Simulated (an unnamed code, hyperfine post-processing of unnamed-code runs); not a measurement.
# Where the muon stops in LaCl3

Aim: the sites at which an implanted muon comes to rest in LaCl3, and what a muon-spin experiment would see there. The muon is a hydrogen atom in the runs.

Method: DFT, PBE, plane-wave PAW, PAW set soft_2, spin-polarised where the cell is neutral, scalar-relativistic, in the unnamed code.

Most raw output is cut from this account.

### 1. The starting structure

The cell holds 17 atoms: 4 La, 12 Cl and 1 H. Its edges and angles: a = 7.544 Å, b = 7.544 Å, c = 8.743 Å, α = 90.0°, β = 90.0°, γ = 120.0°. It derives from LaCl3. Nearest the centre at fractional (0.004, 0.009, -0.002): H17 at 0.00 Å, Cl8 at 2.84 Å, Cl11 at 2.85 Å, Cl10 at 2.87 Å, Cl13 at 2.91 Å, Cl16 at 2.93 Å, Cl5 at 2.94 Å, Cl12 at 4.18 Å. The cell carries charge +1.

### 2. Start at (0.004, 0.009, -0.002), cell charge +1

The muon is put into a void, 2.84 Å from the nearest atom. The cell has one electron fewer, as for a bare positive muon.

input.yaml

```yaml
crystal:
  lattice:
    - [3.77200621, -6.5333064, 0.0]
    - [3.77200621, 6.5333064, 0.0]
    - [0.0, 0.0, 8.74336148]
  atoms:
    - { symbol: La, position: [0.666666667, 0.333333333, 0.125] }
    - { symbol: La, position: [0.666666667, 0.333333333, 0.625] }
    - { symbol: La, position: [0.333333333, 0.666666667, 0.375] }
    - { symbol: La, position: [0.333333333, 0.666666667, 0.875] }
    - { symbol: Cl, position: [0.610335, 0.69640729, 0.125] }
    - { symbol: Cl, position: [0.610335, 0.69640729, 0.625] }
    - { symbol: Cl, position: [0.389665, 0.30359271, 0.375] }
    - { symbol: Cl, position: [0.389665, 0.30359271, 0.875] }
    - { symbol: Cl, position: [0.69640729, 0.08607229, 0.375] }
    - { symbol: Cl, position: [0.69640729, 0.08607229, 0.875] }
    - { symbol: Cl, position: [0.08607229, 0.389665, 0.125] }
    - { symbol: Cl, position: [0.08607229, 0.389665, 0.625] }
    - { symbol: Cl, position: [0.30359271, 0.91392771, 0.125] }
    - { symbol: Cl, position: [0.30359271, 0.91392771, 0.625] }
    - { symbol: Cl, position: [0.91392771, 0.610335, 0.375] }
    - { symbol: Cl, position: [0.91392771, 0.610335, 0.875] }
    - { symbol: H, position: [0.00433, 0.00892, -0.00229] }
total_charge: 1
kpoints:
  mp_grid: { grid: [2, 2, 2] }
scf:
  lower_state_search: "off"
  occupations: { method: fermi_dirac, width: 0.02 }
hamiltonian:
  xc: pbe
output:
  efg:
    contact_densities: true
    quadrupole_moments_barn: { La: 0.206, Cl: -0.08112 }
  forces: true
# [... lines on directions and stored grids left out ...]
relax:
  f_tol: 0.03
  max_steps: 35
```

The run is started by

```bash
> dft run input.yaml --threads 4 --pin off --max-ram 8192MiB --backend cpu --events-out ev --progress --plain --runs-dir out
```

It took 54 s on 4 threads of AMD EPYC 7R43, shared host; peak memory 1.3 GiB.

The steps of the relaxation:

| step | energy less that of the first step (eV) | largest force component (eV/Å) |
| --- | --- | --- |
| 1 | 0.0000 | 0.6171 |
| 2 | -0.1228 | 0.8659 |
| 3 | -0.4105 | 0.8764 |
| 4 | -0.7234 | 1.3645 |
| 5 | -1.1563 | 1.7499 |
| 6 | -1.6766 | 1.8613 |
| 7 | -2.2219 | 1.4858 |
| 8 | -2.6781 | 0.6236 |
| 9 | -2.9725 | 0.5139 |
| 10 | -3.0801 | 0.3021 |
| 11 | -3.1111 | 0.1486 |
| 12 | -3.1251 | 0.1241 |
| 13 | -3.1291 | 0.0231 |
| 14 | -3.1291 | 0.0230 |
| 15 | -3.1298 | 0.0296 |
| 16 | -3.1306 | 0.0217 |

The atoms that moved most (Å):

```csv
atom,dx,dy,dz,length
H17,1.537,0.638,0.231,1.680
Cl11,-0.291,-0.266,0.015,0.394
Cl8,-0.254,0.089,0.047,0.274
Cl15,-0.107,-0.169,-0.154,0.252
La1,-0.205,0.051,-0.014,0.211
Cl16,-0.138,-0.062,0.062,0.164
Cl13,-0.151,-0.045,0.005,0.158
Cl5,-0.138,-0.001,-0.052,0.148
```

The relaxed structure:

```xyz
17
Lattice="3.7720 -6.5333 0.0000 3.7720 6.5333 0.0000 0.0000 0.0000 8.7434" Properties=species:S:1:pos:R:3 pbc="T T T"
La    3.5671   -2.1272    1.0793
La    3.7630   -2.2475    5.4048
La    3.8035    2.0957    3.3314
La    3.7885    2.2399    7.5607
Cl    4.7908    0.5614    1.0414
Cl    4.9096    0.4816    5.4973
Cl    2.5483   -0.5885    3.3070
Cl    2.3606   -0.4729    7.6972
Cl    2.8870   -4.0402    3.2597
Cl    2.8798   -3.9639    7.6215
Cl    1.5033    1.7178    1.1083
Cl    1.7746    1.9614    5.4524
Cl    4.4412    3.9423    1.0976
Cl    4.5435    3.9996    5.4206
Cl    5.6429   -2.1523    3.1243
Cl    5.6110   -2.0456    7.7122
H     1.5872    0.6683    0.2112
```

Nearest to the muon at the end: Cl 1.38 Å, Cl 1.87 Å, La 3.04 Å, Cl 3.31 Å, Cl 3.40 Å, Cl 3.48 Å. The second moment of the nuclear dipoles gives a zero-field width Δ of 0.158 μs⁻¹.

### 3. Start at (0.004, 0.009, -0.002), neutral cell

The muon is put into a void, 2.84 Å from the nearest atom. The cell keeps the electron, as for muonium.

input.yaml, as its differences from that of step 2:

```diff
@@ -22,4 +22,5 @@
     - { symbol: Cl, position: [0.91392771, 0.610335, 0.875] }
-    - { symbol: H, position: [0.00433, 0.00892, -0.00229] }
-total_charge: 1
+    - { symbol: H, position: [0.00433, 0.00892, -0.00229], spin: 0.8 }
+magnetization:
+  spin_polarized: true
 kpoints:
```

The job ended after 21 s (4 threads; peak memory 1.5 GiB; 77 s of CPU time).

Step by step:

| step | energy less that of the first step (eV) | largest force component (eV/Å) |
| --- | --- | --- |
| 1 | 0.0000 | 0.0557 |
| 2 | -0.0028 | 0.0238 |

The atoms that moved most (Å):

```csv
atom,dx,dy,dz,length
Cl8,0.020,-0.003,-0.007,0.021
Cl10,-0.007,0.019,-0.006,0.021
Cl11,0.013,0.015,0.007,0.021
Cl16,-0.011,-0.014,-0.006,0.019
Cl13,0.007,-0.016,0.006,0.019
Cl5,-0.017,0.003,0.006,0.018
H17,-0.016,-0.009,0.001,0.018
La2,0.001,0.000,-0.009,0.009
```

The relaxed structure:

```cif
data_structure
_symmetry_space_group_name_H-M 'P 1'
_symmetry_Int_Tables_number 1
_cell_length_a 7.5440
_cell_length_b 7.5440
_cell_length_c 8.7434
_cell_angle_alpha 90.000
_cell_angle_beta 90.000
_cell_angle_gamma 120.000
_cell_volume 430.94
loop_
_atom_site_label
_atom_site_type_symbol
_atom_site_fract_x
_atom_site_fract_y
_atom_site_fract_z
_atom_site_occupancy
La1 La 0.66674 0.33354 0.12543 1
La2 La 0.66683 0.33355 0.62398 1
La3 La 0.33348 0.66689 0.37596 1
La4 La 0.33340 0.66686 0.87459 1
Cl5 Cl 0.60781 0.69439 0.12567 1
Cl6 Cl 0.61128 0.69736 0.62500 1
Cl7 Cl 0.38890 0.30299 0.37499 1
Cl8 Cl 0.39256 0.30600 0.87420 1
Cl9 Cl 0.69729 0.08618 0.37497 1
Cl10 Cl 0.69408 0.08666 0.87426 1
Cl11 Cl 0.08659 0.39248 0.12578 1
Cl12 Cl 0.08611 0.38897 0.62500 1
Cl13 Cl 0.30576 0.91359 0.12572 1
Cl14 Cl 0.30291 0.91418 0.62498 1
Cl15 Cl 0.91412 0.61137 0.37499 1
Cl16 Cl 0.91353 0.60776 0.87430 1
H17 H 0.00294 0.00613 0.99787 1
```

Nearest to the muon at the end: Cl 2.88 Å, Cl 2.88 Å, Cl 2.90 Å, Cl 2.92 Å, Cl 2.94 Å, Cl 2.94 Å. The cell keeps 1.00 μB; muon coupling A_iso 4618 MHz.

### 4. Start at (0.822, 0.860, 0.140), cell charge +1

The muon is put 1.46 Å from its nearest atom, a rough guess at a bonding site. The cell has one electron fewer, as for a bare positive muon.

input.yaml, as its differences from that of step 3:

```diff
@@ -22,5 +22,4 @@
     - { symbol: Cl, position: [0.91392771, 0.610335, 0.875] }
-    - { symbol: H, position: [0.00433, 0.00892, -0.00229], spin: 0.8 }
-magnetization:
-  spin_polarized: true
+    - { symbol: H, position: [0.82189, 0.86002, 0.14006] }
+total_charge: 1
 kpoints:
@@ -37,3 +36,2 @@
   forces: true
-# [... lines on directions and stored grids left out ...]
 relax:
```

Wall time 18 s (4 threads); peak memory 1.3 GiB.

Relaxation path:

| step | energy less that of the first step (eV) | largest force component (eV/Å) |
| --- | --- | --- |
| 1 | 0.0000 | 3.0610 |
| 2 | -0.5274 | 1.4522 |
| 3 | -0.6722 | 0.1776 |
| 4 | -0.6912 | 0.0508 |
| 5 | -0.6949 | 0.0301 |
| 6 | -0.6958 | 0.0289 |

The atoms that moved most (Å):

| atom | dx | dy | dz | length |
| --- | --- | --- | --- | --- |
| Cl5 | 0.237 | -0.114 | 0.008 | 0.264 |
| H17 | 0.126 | 0.178 | -0.090 | 0.236 |
| La1 | -0.053 | -0.203 | 0.006 | 0.210 |
| Cl8 | 0.082 | 0.015 | 0.130 | 0.154 |
| La3 | -0.067 | 0.086 | 0.104 | 0.151 |
| La4 | -0.065 | 0.091 | -0.095 | 0.147 |
| Cl7 | 0.076 | 0.013 | -0.115 | 0.138 |
| Cl14 | -0.034 | 0.119 | 0.004 | 0.124 |

Nearest to the muon at the end: Cl 1.30 Å, Cl 3.01 Å, Cl 3.07 Å, Cl 3.26 Å, Cl 3.32 Å, Cl 3.37 Å. The second moment of the nuclear dipoles gives a zero-field width Δ of 0.170 μs⁻¹.

### 5. Start at (0.825, 0.890, 0.130), neutral cell

The electron is added to the relaxed positive state, to see whether it binds there.

input.yaml

```yaml
crystal:
  lattice:
    - [3.77200621, -6.5333064, 0.0]
    - [3.77200621, 6.5333064, 0.0]
    - [0.0, 0.0, 8.74336148]
  atoms:
    - { symbol: La, position: [0.6751842469, 0.3107037512, 0.1257326438] }
    - { symbol: La, position: [0.656979631, 0.3330460765, 0.6256518709] }
    - { symbol: La, position: [0.3178192271, 0.6643255196, 0.386927733] }
    - { symbol: La, position: [0.3177224425, 0.6649986434, 0.8640787676] }
    - { symbol: Cl, position: [0.6505582228, 0.7191090152, 0.1258734506] }
    - { symbol: Cl, position: [0.6013517286, 0.69306192, 0.6256061597] }
    - { symbol: Cl, position: [0.3987760159, 0.314626669, 0.3618603032] }
    - { symbol: Cl, position: [0.3993767046, 0.3156250091, 0.8898231261] }
    - { symbol: Cl, position: [0.6941806825, 0.0757181105, 0.3795388717] }
    - { symbol: Cl, position: [0.6940368014, 0.0759531427, 0.8716239689] }
    - { symbol: Cl, position: [0.0986944491, 0.389233094, 0.1255427927] }
    - { symbol: Cl, position: [0.0784024566, 0.3816065998, 0.6256449761] }
    - { symbol: Cl, position: [0.3050550405, 0.9045400813, 0.1256569324] }
    - { symbol: Cl, position: [0.2900179497, 0.9186122952, 0.6254616679] }
    - { symbol: Cl, position: [0.9093975383, 0.604176634, 0.3746174881] }
    - { symbol: Cl, position: [0.9093701012, 0.6043091704, 0.8766438311] }
    - { symbol: H, position: [0.8249667614, 0.8903742681, 0.1297754164], spin: 0.8 }
magnetization:
  spin_polarized: true
kpoints:
  mp_grid: { grid: [2, 2, 2] }
scf:
  lower_state_search: "off"
  occupations: { method: fermi_dirac, width: 0.02 }
hamiltonian:
  xc: pbe
output:
  efg:
    contact_densities: true
    quadrupole_moments_barn: { La: 0.206, Cl: -0.08112 }
  forces: true
# [... lines on directions and stored grids left out ...]
relax:
  f_tol: 0.03
  max_steps: 35
```

The job ended after 3 min (4 threads; peak memory 1.5 GiB).

Step by step:

```
step  energy less that of the first step (eV)  largest force component (eV/Å)
   1                                   0.0000                          0.9913
   2                                  -0.0824                          1.1154
   3                                  -0.1527                          0.4570
   4                                  -0.1947                          0.4004
   5                                  -0.2808                          0.6613
   6                                  -0.4221                          0.5987
   7                                  -0.5627                          0.3552
   8                                  -0.6343                          0.1718
   9                                  -0.6538                          0.1385
  10                                  -0.6614                          0.0290
  11                                  -0.6614                          0.0291
  12                                  -0.6619                          0.0066
  13                                  -0.6620                          0.0041
  14                                  -0.6621                          0.0032
  15                                  -0.6626                          0.0304
  16                                  -0.6637                          0.0527
  17                                  -0.6653                          0.0584
  18                                  -0.6670                          0.0606
  19                                  -0.6728                          0.0202
  20                                  -0.6728                          0.0202
```

The atoms that moved most (Å):

```csv
atom,dx,dy,dz,length
H17,1.005,-0.403,-0.819,1.357
Cl5,-0.333,0.123,0.055,0.359
Cl7,-0.155,-0.002,0.175,0.234
La1,-0.017,0.219,0.051,0.226
Cl11,-0.105,0.124,0.058,0.173
Cl8,-0.147,-0.003,-0.081,0.168
La4,-0.006,-0.076,0.146,0.165
Cl14,-0.044,-0.101,0.052,0.122
```

Final coordinates:

```xyz
17
Lattice="3.7720 -6.5333 0.0000 3.7720 6.5333 0.0000 0.0000 0.0000 8.7434" Properties=species:S:1:pos:R:3 pbc="T T T"
La    3.7019   -2.1623    1.1507
La    3.7013   -2.1632    5.5158
La    3.7010    2.1927    3.3452
La    3.7011    2.1929    7.7011
Cl    4.8332    0.5712    1.1551
Cl    4.8647    0.5798    5.5206
Cl    2.5355   -0.5514    3.3391
Cl    2.5497   -0.5498    7.6992
Cl    2.8861   -3.9791    3.3388
Cl    2.8785   -3.9675    7.6992
Cl    1.7350    2.0223    1.1554
Cl    1.7236    1.9895    5.5211
Cl    4.5363    3.9799    1.1543
Cl    4.5154    4.0055    5.5210
Cl    5.6818   -1.9621    3.3407
Cl    5.6762   -1.9735    7.6984
H     7.4749    0.0242    0.3158
```

Nearest to the muon at the end: Cl 2.82 Å, Cl 2.83 Å, Cl 2.84 Å, Cl 3.00 Å, Cl 3.01 Å, Cl 3.01 Å. The cell keeps 1.00 μB; muon coupling A_iso 4615 MHz.

### 6. The sites together

| start | cell charge | energy above the lowest of this charge (eV) | nearest atoms (Å) | A_iso (MHz) | Δ (μs⁻¹) |
| --- | --- | --- | --- | --- | --- |
| 1 | +1 | 0.00 | Cl 1.38, Cl 1.87 | - | 0.158 |
| 1 | 0 | 0.00 | Cl 2.88, Cl 2.88 | 4618 | - |
| 2 | +1 | 0.02 | Cl 1.30, Cl 3.01 | - | 0.170 |
| 2 | 0 | 0.00 | Cl 2.82, Cl 2.83 | 4615 | - |

### 7. Results

| Property | Result |
| --- | --- |
| lowest site found, positive muon | Cl 1.38, Cl 1.87 Å; Δ 0.158 μs⁻¹ |
| lowest site found, muonium | Cl 2.88, Cl 2.88 Å; A_iso 4618 MHz |

**Reading.** The positive muon binds to one Cl at 1.38 Å. The lowest neutral state keeps 103 % of free muonium's measured coupling (4463 MHz, which PBE overshoots by a few per cent), a compact atom in a cage. In zero field the polarisation of the positive muon would relax on a scale of 1/Δ = 6.3 μs. Free of nuclear spins, muonium would precess near 14 MHz per mT in a weak transverse field; couplings to neighbouring nuclei split and damp that line. Only a few starting points were tried, so a lower site may exist. The muon is held at rest: its zero-point motion, several tenths of an eV, can reorder sites and changes contact couplings. A charged cell sits in a uniform background, and the muon's images lie only 7.5 Å apart, which can shift site energies by tenths of an eV. Semilocal functionals tend to spread the electron of a neutral centre too far.

[Logs are printed without paths, hosts, clocks, repeated set-up lines and the standing remarks that a program may print on its own settings, such as how far it seeks lower states.]

[Hosts, paths, dates, database ids (printed as entryN), source tags and the programs' standing remarks are cut or masked in the printed files.]
